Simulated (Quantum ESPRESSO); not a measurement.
Two runs for the C K edge of atom 2 in TaC (Fm-3m). Run A: Quantum ESPRESSO XSpectra, PBE, excited-electron core hole (neutral cell), 12-atom cell with 5.4 Å between holes, 6×7×7 k points, dipole transitions, Lorentzian half width 0.4 eV, without spin-orbit coupling. Run B differs in one choice.

Energy from the energy zero of the input (xe0, at the border of filled and empty states); intensity scaled to a mean of 1 over the first 20 eV:

```csv
E (eV),A,B
-2.0,0.07,0.07
-1.4,0.10,0.10
-0.8,0.16,0.18
-0.2,0.41,0.45
0.4,0.81,0.82
1.0,1.06,0.97
1.6,1.21,1.21
2.2,1.45,1.40
2.8,1.60,1.43
3.4,1.45,1.11
4.0,1.04,0.88
4.6,0.88,1.00
5.2,0.90,1.32
5.8,0.96,1.67
6.4,1.07,1.53
7.0,1.29,2.01
7.6,1.43,2.07
8.2,1.64,1.80
8.8,1.95,1.72
9.4,1.93,1.32
10.0,1.46,1.24
10.6,1.35,1.28
11.2,1.69,1.28
11.8,1.43,0.98
12.4,1.11,0.84
13.0,0.97,0.70
13.6,0.76,0.62
14.2,0.56,0.52
14.8,0.45,0.61
15.4,0.46,0.71
16.0,0.54,0.59
16.6,0.53,0.36
17.2,0.37,0.20
17.8,0.23,0.16
18.4,0.16,0.18
19.0,0.19,0.25
19.6,0.30,0.41
20.2,0.42,0.49
20.8,0.40,0.37
21.4,0.32,0.30
22.0,0.27,0.28
22.6,0.24,0.32
23.2,0.28,0.57
23.8,0.47,0.92
24.4,0.79,0.65
25.0,0.66,0.47
25.6,0.47,0.48
26.2,0.51,0.71
26.8,0.76,1.05
27.4,1.12,1.38
28.0,1.12,1.38
28.6,1.37,1.41
29.2,1.40,1.26
29.8,1.21,0.98
30.4,0.94,0.66
31.0,0.70,0.51
31.6,0.53,0.34
```

The database entry behind the starting cell differs from later determinations by our own check (0.1 to 0.3 % short, probably kX units), so it need not match the best structure at ambient conditions.

Q: What was changed?
a) the volume of the cell
b) the size of the supercell
c) the broadening
d) the plane-wave cutoff

(b): run B changes the supercell atoms from 12 to 4, and the k mesh follows the cell. Against the first run the r.m.s. difference is 29 %. Another feature, at 7.2 eV (2.12), becomes the highest below 16 eV; the one at 9.1 eV (2.05) is now at 8.6 eV (1.86). Other settings could leave a like mark; this is the one that was changed.

Measured cost of this study's runs, whether or not they are used above (PBE, TaC, cutoff 43 Ry), all on 4 MPI ranks of Intel Xeon 6975P-C (Granite Rapids), shared host:

| program | run | atoms | k-mesh | core hole | wall time |
| --- | --- | --- | --- | --- | --- |
| Quantum ESPRESSO's pw.x | SCF | 2 | 10×10×10 | – | 3.4 s |
| Quantum ESPRESSO's pw.x | SCF | 12 | 5×6×6 | XCH | 65 s |
| Quantum ESPRESSO's xspectra.x | absorption spectrum | 12 | 6×7×7 | XCH | 3.4 min |
| Quantum ESPRESSO's pw.x | SCF (altered settings) | 4 | 8×8×6 | XCH | 9.4 s |
| Quantum ESPRESSO's xspectra.x | absorption spectrum (altered settings) | 4 | 9×9×7 | XCH | 31 s |

Each time is that of one step. Some steps read the files of earlier runs, which need not all be listed here.

[Banner, clock and machine lines of the logs are left out without a mark of their own.]

[Logs are printed without paths, hosts, clocks, repeated set-up lines and the standing remarks that a program may print on its own settings, such as how far it seeks lower states.]

[Hosts, paths, dates, database ids (printed as entryN), source tags and the programs' standing remarks are cut or masked in the printed files.]

[Lists of maxima count a maximum above −3 eV only where it reaches 4 % of the highest in the window and stands out from its surroundings by 2 % of it (1.5 % where it reaches 55 %); shoulders and weaker maxima are passed over, and of the rest the first, up to two pre-edge ones and the few strongest are named.]

[This study's Quantum ESPRESSO runs used version 7.5.]
